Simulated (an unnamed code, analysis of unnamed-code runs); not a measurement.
# Preparing LiNbF6 (R-3) as a host crystal, part 3 of 3

Aim: the runs on the perfect crystal LiNbF6 (R-3) that a defect calculation needs first.

unnamed code; plane-wave PAW DFT, PBEsol; single point of the host's primitive cell on a dense mesh (the session's first sound run).

So far: Set-up; Primitive cell on a dense mesh; Self-consistent run; Defect free supercell relaxed from its symmetric sites.

### Step 5. Defect free supercell relaxed from displaced atoms

This step: plane-wave PAW DFT, PBEsol; relaxation of the defect-free supercell from random displacements, a test of the host's stability (unnamed code).

Contents of pristine.rattled/input.yaml:

```yaml
crystal:
  lattice:
    - [5.5582831608, 3.2090763124, 9.0824232558]
    - [-5.5582831608, 3.2090763124, 9.0824232558]
    - [0.0, -6.4181525251, 9.0824232911]
  atoms:
    - { symbol: Li, position: [0.25, 0.25, 0.25] }
    - { symbol: Nb, position: [0.0, 0.0, 0.0] }
    - { symbol: F, position: [0.1209696502, 0.3801561552, 0.3779706982] }
    - { symbol: F, position: [0.3801561552, 0.3779706982, 0.1209696502] }
    - { symbol: F, position: [0.3779706982, 0.1209696502, 0.3801561552] }
    - { symbol: F, position: [0.3790303498, 0.1198438448, 0.1220293018] }
    - { symbol: F, position: [0.1198438448, 0.1220293018, 0.3790303498] }
    - { symbol: F, position: [0.1220293018, 0.3790303498, 0.1198438448] }
    - { symbol: Li, position: [0.25, 0.25, 0.75] }
    - { symbol: Nb, position: [0.0, 0.0, 0.5] }
    - { symbol: F, position: [0.1209696502, 0.3801561552, 0.8779706982] }
    - { symbol: F, position: [0.3801561552, 0.3779706982, 0.6209696502] }
    - { symbol: F, position: [0.3779706982, 0.1209696502, 0.8801561552] }
    - { symbol: F, position: [0.3790303498, 0.1198438448, 0.6220293018] }
    - { symbol: F, position: [0.1198438448, 0.1220293018, 0.8790303498] }
    - { symbol: F, position: [0.1220293018, 0.3790303498, 0.6198438448] }
    - { symbol: Li, position: [0.25, 0.75, 0.25] }
    - { symbol: Nb, position: [0.0, 0.5, 0.0] }
    - { symbol: F, position: [0.1209696502, 0.8801561552, 0.3779706982] }
    - { symbol: F, position: [0.3801561552, 0.8779706982, 0.1209696502] }
    - { symbol: F, position: [0.3779706982, 0.6209696502, 0.3801561552] }
    - { symbol: F, position: [0.3790303498, 0.6198438448, 0.1220293018] }
    - { symbol: F, position: [0.1198438448, 0.6220293018, 0.3790303498] }
    - { symbol: F, position: [0.1220293018, 0.8790303498, 0.1198438448] }
    - { symbol: Li, position: [0.25, 0.75, 0.75] }
    - { symbol: Nb, position: [0.0, 0.5, 0.5] }
    - { symbol: F, position: [0.1209696502, 0.8801561552, 0.8779706982] }
    - { symbol: F, position: [0.3801561552, 0.8779706982, 0.6209696502] }
    - { symbol: F, position: [0.3779706982, 0.6209696502, 0.8801561552] }
    - { symbol: F, position: [0.3790303498, 0.6198438448, 0.6220293018] }
    - { symbol: F, position: [0.1198438448, 0.6220293018, 0.8790303498] }
    - { symbol: F, position: [0.1220293018, 0.8790303498, 0.6198438448] }
    - { symbol: Li, position: [0.75, 0.25, 0.25] }
    - { symbol: Nb, position: [0.5, 0.0, 0.0] }
    - { symbol: F, position: [0.6209696502, 0.3801561552, 0.3779706982] }
    - { symbol: F, position: [0.8801561552, 0.3779706982, 0.1209696502] }
    - { symbol: F, position: [0.8779706982, 0.1209696502, 0.3801561552] }
    - { symbol: F, position: [0.8790303498, 0.1198438448, 0.1220293018] }
    - { symbol: F, position: [0.6198438448, 0.1220293018, 0.3790303498] }
    - { symbol: F, position: [0.6220293018, 0.3790303498, 0.1198438448] }
    - { symbol: Li, position: [0.75, 0.25, 0.75] }
    - { symbol: Nb, position: [0.5, 0.0, 0.5] }
    - { symbol: F, position: [0.6209696502, 0.3801561552, 0.8779706982] }
    - { symbol: F, position: [0.8801561552, 0.3779706982, 0.6209696502] }
    - { symbol: F, position: [0.8779706982, 0.1209696502, 0.8801561552] }
    - { symbol: F, position: [0.8790303498, 0.1198438448, 0.6220293018] }
    - { symbol: F, position: [0.6198438448, 0.1220293018, 0.8790303498] }
    - { symbol: F, position: [0.6220293018, 0.3790303498, 0.6198438448] }
    - { symbol: Li, position: [0.75, 0.75, 0.25] }
    - { symbol: Nb, position: [0.5, 0.5, 0.0] }
    - { symbol: F, position: [0.6209696502, 0.8801561552, 0.3779706982] }
    - { symbol: F, position: [0.8801561552, 0.8779706982, 0.1209696502] }
    - { symbol: F, position: [0.8779706982, 0.6209696502, 0.3801561552] }
    - { symbol: F, position: [0.8790303498, 0.6198438448, 0.1220293018] }
    - { symbol: F, position: [0.6198438448, 0.6220293018, 0.3790303498] }
    - { symbol: F, position: [0.6220293018, 0.8790303498, 0.1198438448] }
    - { symbol: Li, position: [0.75, 0.75, 0.75] }
    - { symbol: Nb, position: [0.5, 0.5, 0.5] }
    - { symbol: F, position: [0.6209696502, 0.8801561552, 0.8779706982] }
    - { symbol: F, position: [0.8801561552, 0.8779706982, 0.6209696502] }
    - { symbol: F, position: [0.8779706982, 0.6209696502, 0.8801561552] }
    - { symbol: F, position: [0.8790303498, 0.6198438448, 0.6220293018] }
    - { symbol: F, position: [0.6198438448, 0.6220293018, 0.8790303498] }
    - { symbol: F, position: [0.6220293018, 0.8790303498, 0.6198438448] }
basis:
  ecutwfc: 420
  xc_grid: 2
hamiltonian:
  xc: pbesol
kpoints:
  mp_grid: { grid: [1, 1, 1] }
scf:
  occupations: { method: fermi_dirac, width: 0.01 }
  max_iter: 80
output:
  forces: true
relax:
  f_tol: 0.01
  max_steps: 120
  random_displacement: { amplitude: 0.08, seed: 888 }
checkpoint:
  write: "../pristine.rattled.run"
  compress: false
  write_wavefunctions: false
  write_every: 100000
```

The run is started by

```bash
dft run input.yaml --threads 4 --pin off --max-ram 7536MiB --backend cpu --events-out ev --progress --plain --runs-dir out
```

Numbers of over 12 decimals in the logs are rounded to 6 here.

What it wrote:

```text
[...]
Crystal: 64 atoms, lattice volume = 972.017 Å³
Basis set: ecut = 420 eV, 18907 PW (Γ), exchange–correlation on 150×150×150 points (8 copies of the dense FFT grid, shifted against one another)
Bands: 296, of which v1, the nominal top of the filled ones, is band 232 counted from 1 (231 counted from 0)
Symmetry: 1 space group operations
k-points: 1
[...]
SCF iter   1: F=—  HF=-76073.457459 eV  |F-HF|=—  |Δ(HF+E_count)|=         —  Δρ=1.38e-2  dr2=1.40e0  ethr=1.77e-3  ⟨swp⟩=6.0  Hψ=1093  notcnv=0  defer=11
[...]
SCF iter   8: F=-76073.122166 eV  HF=-76073.122166 eV  |F-HF|=4.42e-7  |Δ(HF+E_count)|=   5.18e-6  Δρ=1.29e-5  dr2=1.68e-6  ethr=5.39e-10  ⟨swp⟩=2.0  Hψ=962  notcnv=0
SCF 1 converged in 8 iterations: F = -76073.122166 eV  dr2 = 1.68e-6
[...]
relax step   1: F+E_penalty+E_count = -76073.12216602 eV  Δ(F+E_penalty+E_count) = +0.000e0 eV  max|allowed force component| = 6.417e0 eV/Å  Δτ_max = 0.0000 Å  (8 SCF iters, dr2 threshold 2.50e-6 eV, accepted)
[... the SCF cycles and remarks between the steps are left out from here to the last step ...]
relax step   2: F+E_penalty+E_count = -76075.90369823 eV  Δ(F+E_penalty+E_count) = -2.782e0 eV  max|allowed force component| = 1.979e0 eV/Å  Δτ_max = 0.0848 Å  (7 SCF iters, dr2 threshold 1.00e-4 eV, accepted)
relax step   3: F+E_penalty+E_count = -76076.32253253 eV  Δ(F+E_penalty+E_count) = -4.188e-1 eV  max|allowed force component| = 2.635e-2 eV/Å  Δτ_max = 0.1193 Å  (7 SCF iters, dr2 threshold 1.00e-4 eV, accepted)
relax step   4: F+E_penalty+E_count = -76076.32253663 eV  Δ(F+E_penalty+E_count) = -4.104e-6 eV  max|allowed force component| = 2.586e-2 eV/Å  Δτ_max = 0.0000 Å  (4 SCF iters, accepted)
SCF iter   1: F=—  HF=-76076.321148 eV  |F-HF|=—  |Δ(HF+E_count)|=         —  Δρ=6.08e-4  dr2=2.07e-3  ethr=7.44e-6  ⟨swp⟩=3.0  Hψ=565  notcnv=0  defer=40
[...]
SCF iter   7: F=-76076.323258 eV  HF=-76076.323258 eV  |F-HF|=5.46e-9  |Δ(HF+E_count)|=   7.09e-8  Δρ=1.04e-6  dr2=1.02e-8  ethr=2.16e-11  ⟨swp⟩=2.0  Hψ=961  notcnv=0
SCF 5 converged in 7 iterations: F = -76076.323258 eV  dr2 = 1.02e-8
relax step   5: F+E_penalty+E_count = -76076.32325830 eV  Δ(F+E_penalty+E_count) = -7.217e-4 eV  max|allowed force component| = 1.634e-3 eV/Å  Δτ_max = 0.0148 Å  (7 SCF iters, accepted)
SCF converged after 7 iterations
Free energy (F): -76076.323258 eV
[...]
Internal energy: -76076.323258 eV  (E = F + TS)
E sigma→0 (E₀):  -76076.323258 eV
Fermi energy:    1.674908 eV
[...]
--- Forces (eV/Å), atoms counted from 1 ---
  atom   1  Li    -0.00029355     0.00055169    -0.00024420
  atom   2  Nb     0.00014084     0.00009380     0.00013914
  atom   3  F     -0.00049189     0.00014500    -0.00012395
  atom   4  F     -0.00004733     0.00040950     0.00008352
  atom   5  F     -0.00006907     0.00006506    -0.00030531
  atom   6  F      0.00000301     0.00042526     0.00020511
  atom   7  F     -0.00013489    -0.00010599    -0.00039144
  atom   8  F     -0.00030463     0.00044809    -0.00012370
  atom   9  Li     0.00027823     0.00025735    -0.00010550
  atom  10  Nb    -0.00006791    -0.00008651    -0.00005701
  atom  11  F     -0.00039583     0.00035540     0.00013367
  atom  12  F      0.00061765     0.00011803     0.00034349
  atom  13  F     -0.00007854     0.00024999     0.00019261
  atom  14  F     -0.00019556     0.00013798    -0.00056879
  atom  15  F      0.00049086    -0.00016055     0.00000723
  atom  16  F      0.00002394     0.00021106    -0.00031249
  atom  17  Li    -0.00004811    -0.00163464     0.00006970
  atom  18  Nb    -0.00020334     0.00022069    -0.00014067
  atom  19  F      0.00003738    -0.00027743     0.00003777
  atom  20  F     -0.00033043     0.00017151     0.00062844
  atom  21  F      0.00055293    -0.00019794    -0.00001428
  atom  22  F      0.00006552    -0.00002008    -0.00007117
  atom  23  F     -0.00026542    -0.00025638    -0.00024115
  atom  24  F      0.00012234    -0.00002529     0.00011571
  atom  25  Li     0.00063708    -0.00080009     0.00012952
  atom  26  Nb     0.00002339    -0.00010450    -0.00009786
  atom  27  F     -0.00005307    -0.00007559     0.00009982
  atom  28  F     -0.00018661     0.00026615    -0.00020104
  atom  29  F      0.00005369     0.00001727     0.00033574
  atom  30  F      0.00038378     0.00013226    -0.00006702
  atom  31  F     -0.00024379     0.00003919    -0.00011391
  atom  32  F     -0.00027512     0.00003030    -0.00021673
  atom  33  Li     0.00062938    -0.00051883     0.00008249
  atom  34  Nb    -0.00011101     0.00017333     0.00000467
  atom  35  F      0.00032391    -0.00029057     0.00044111
  atom  36  F     -0.00036171     0.00029704    -0.00004178
  atom  37  F      0.00016632    -0.00010458    -0.00001720
  atom  38  F      0.00047107     0.00020175     0.00045553
  atom  39  F      0.00000893    -0.00017101    -0.00035217
  atom  40  F     -0.00020685    -0.00015103    -0.00005154
[...]
atom  53  F     -0.00002498    -0.00048679    -0.00018057
  atom  54  F     -0.00021399     0.00063446    -0.00011656
  atom  55  F      0.00023223    -0.00000252    -0.00011619
  atom  56  F     -0.00012566     0.00025760    -0.00001539
  atom  57  Li    -0.00015919     0.00025509    -0.00004654
  atom  58  Nb     0.00015566     0.00012633     0.00012522
  atom  59  F     -0.00018912     0.00022749     0.00009565
  atom  60  F     -0.00012455     0.00007727    -0.00025994
  atom  61  F      0.00000815     0.00047219     0.00009038
  atom  62  F      0.00000877    -0.00022209    -0.00024450
  atom  63  F     -0.00020842    -0.00019534     0.00026621
  atom  64  F     -0.00035313    -0.00013342    -0.00046474
  max |Σ_I F_I| component: 3.80e-5 eV/Å
--- Relaxed structure (5 steps of the walk, 5 accepted, 0 SCFs on fresh bases) ---
  F+E_penalty+E_count = -76076.32325830 eV   max|allowed force component| = 1.634e-3 eV/Å
  atoms:
    - { symbol: Li, position: [0.249697, 0.249120, 0.250930] }
    - { symbol: Nb, position: [-0.000469, -0.000723, 0.000742] }
    - { symbol: F, position: [0.119396, 0.377684, 0.380554] }
    - { symbol: F, position: [0.379523, 0.377475, 0.124368] }
    - { symbol: F, position: [0.376779, 0.118780, 0.382007] }
    - { symbol: F, position: [0.379938, 0.120586, 0.121225] }
    - { symbol: F, position: [0.119820, 0.120888, 0.377321] }
    - { symbol: F, position: [0.122559, 0.379559, 0.119837] }
    - { symbol: Li, position: [0.249566, 0.249243, 0.750883] }
    - { symbol: Nb, position: [-0.000353, -0.000750, 0.500781] }
    - { symbol: F, position: [0.121107, 0.379381, 0.878867] }
    - { symbol: F, position: [0.379282, 0.377734, 0.620754] }
    - { symbol: F, position: [0.378480, 0.120575, 0.880150] }
    - { symbol: F, position: [0.378246, 0.118925, 0.623006] }
    - { symbol: F, position: [0.119670, 0.120960, 0.880806] }
    - { symbol: F, position: [0.120713, 0.377840, 0.621584] }
    - { symbol: Li, position: [0.249642, 0.749321, 0.250620] }
    - { symbol: Nb, position: [-0.000357, 0.499128, 0.000948] }
    - { symbol: F, position: [0.119030, 0.878101, 0.380118] }
    - { symbol: F, position: [0.377690, 0.879275, 0.122481] }
    - { symbol: F, position: [0.378146, 0.621069, 0.380330] }
    - { symbol: F, position: [0.380217, 0.620446, 0.121322] }
    - { symbol: F, position: [0.121678, 0.619086, 0.379035] }
    - { symbol: F, position: [0.120929, 0.877623, 0.121178] }
    - { symbol: Li, position: [0.249592, 0.749292, 0.750771] }
    - { symbol: Nb, position: [-0.000327, 0.499266, 0.500794] }
    - { symbol: F, position: [0.120799, 0.879809, 0.878381] }
    - { symbol: F, position: [0.381350, 0.875761, 0.622661] }
    - { symbol: F, position: [0.376397, 0.619039, 0.882195] }
    - { symbol: F, position: [0.378342, 0.618758, 0.623180] }
    - { symbol: F, position: [0.117969, 0.622601, 0.879154] }
    - { symbol: F, position: [0.122856, 0.879366, 0.619389] }
    - { symbol: Li, position: [0.749572, 0.249299, 0.250778] }
    - { symbol: Nb, position: [0.499634, -0.000837, 0.000825] }
    - { symbol: F, position: [0.620664, 0.379928, 0.378360] }
    - { symbol: F, position: [0.881291, 0.375668, 0.122695] }
    - { symbol: F, position: [0.876428, 0.119138, 0.382197] }
    - { symbol: F, position: [0.878271, 0.118706, 0.123132] }
    - { symbol: F, position: [0.618026, 0.122697, 0.379118] }
    - { symbol: F, position: [0.622849, 0.379344, 0.119354] }
    - { symbol: Li, position: [0.749592, 0.249291, 0.750661] }
    - { symbol: Nb, position: [0.499704, -0.000787, 0.500894] }
    - { symbol: F, position: [0.618999, 0.377929, 0.880195] }
    - { symbol: F, position: [0.877605, 0.379508, 0.622486] }
    - { symbol: F, position: [0.878186, 0.120899, 0.880262] }
    - { symbol: F, position: [0.880210, 0.120529, 0.621331] }
    - { symbol: F, position: [0.621558, 0.119055, 0.879034] }
    - { symbol: F, position: [0.620928, 0.377561, 0.621202] }
    - { symbol: Li, position: [0.749604, 0.749240, 0.250857] }
    - { symbol: Nb, position: [0.499627, 0.499178, 0.000767] }
    - { symbol: F, position: [0.621168, 0.879514, 0.378766] }
    - { symbol: F, position: [0.879383, 0.877603, 0.120677] }
    - { symbol: F, position: [0.878611, 0.620708, 0.380027] }
    - { symbol: F, position: [0.878159, 0.618816, 0.123081] }
    - { symbol: F, position: [0.619737, 0.620929, 0.380907] }
    - { symbol: F, position: [0.620729, 0.877763, 0.121560] }
    - { symbol: Li, position: [0.749708, 0.749132, 0.750887] }
    - { symbol: Nb, position: [0.499512, 0.499328, 0.500784] }
    - { symbol: F, position: [0.619364, 0.877633, 0.880528] }
    - { symbol: F, position: [0.879563, 0.877535, 0.624384] }
    - { symbol: F, position: [0.876704, 0.618679, 0.882072] }
    - { symbol: F, position: [0.880025, 0.620783, 0.621103] }
    - { symbol: F, position: [0.619796, 0.620815, 0.877190] }
    - { symbol: F, position: [0.622658, 0.879644, 0.619744] }
```

Run time: 25 s. Hardware: 4 threads of Arm Neoverse V2, shared host; peak memory 1.3 GiB.

The steps of the relaxation:

```tsv
step	energy less that of the first step (eV)	largest force component (eV/Å)
1	0.0000	6.4165
2	-2.7815	1.9788
3	-3.2004	0.0264
4	-3.2004	0.0259
5	-3.2011	0.0016
```

The atoms that moved most (Å, from the sites as typed, ahead of the random displacement, the mean shift of all atoms taken out):

```tsv
atom	dx	dy	dz	length
F63	0.004	0.017	-0.025	0.030
F60	-0.003	-0.016	0.025	0.030
F4	-0.003	-0.016	0.024	0.029
F7	0.004	0.016	-0.023	0.028
F44	-0.025	-0.004	0.008	0.026
F23	0.024	0.005	-0.007	0.026
F47	0.024	0.005	-0.008	0.026
F62	-0.002	0.021	0.012	0.024
```

The relaxation ends 50 meV an atom lower than the displaced start, with a largest force component of 0.0016 eV/Å.

### Step 6. Outcome

* supercell relaxed in its symmetry less the displaced and relaxed one: 0.000 eV
* energy an atom at the zone centre alone less that on the dense mesh: 0.002 eV

In words: Step 5: The energy fell by 3.201 eV from the randomly displaced start; against the sites as typed, F63 ends farthest off, by 0.03 Å, once the mean shift is taken out. The displaced cell ends within 0.01 eV of the symmetric one relaxed in its symmetry, so no lower structure shows in this supercell. All at zero temperature.

[Logs are printed without paths, hosts, clocks, repeated set-up lines and the standing remarks that a program may print on its own settings, such as how far it seeks lower states.]

[Hosts, paths, dates, database ids (printed as entryN), source tags and the programs' standing remarks are cut or masked in the printed files.]

[Runs of the host that timed out are not shown.]

[For some hosts the program warned that the k-mesh of the response run may be too coarse for force constants and the static dielectric constant; such warnings are not always shown.]
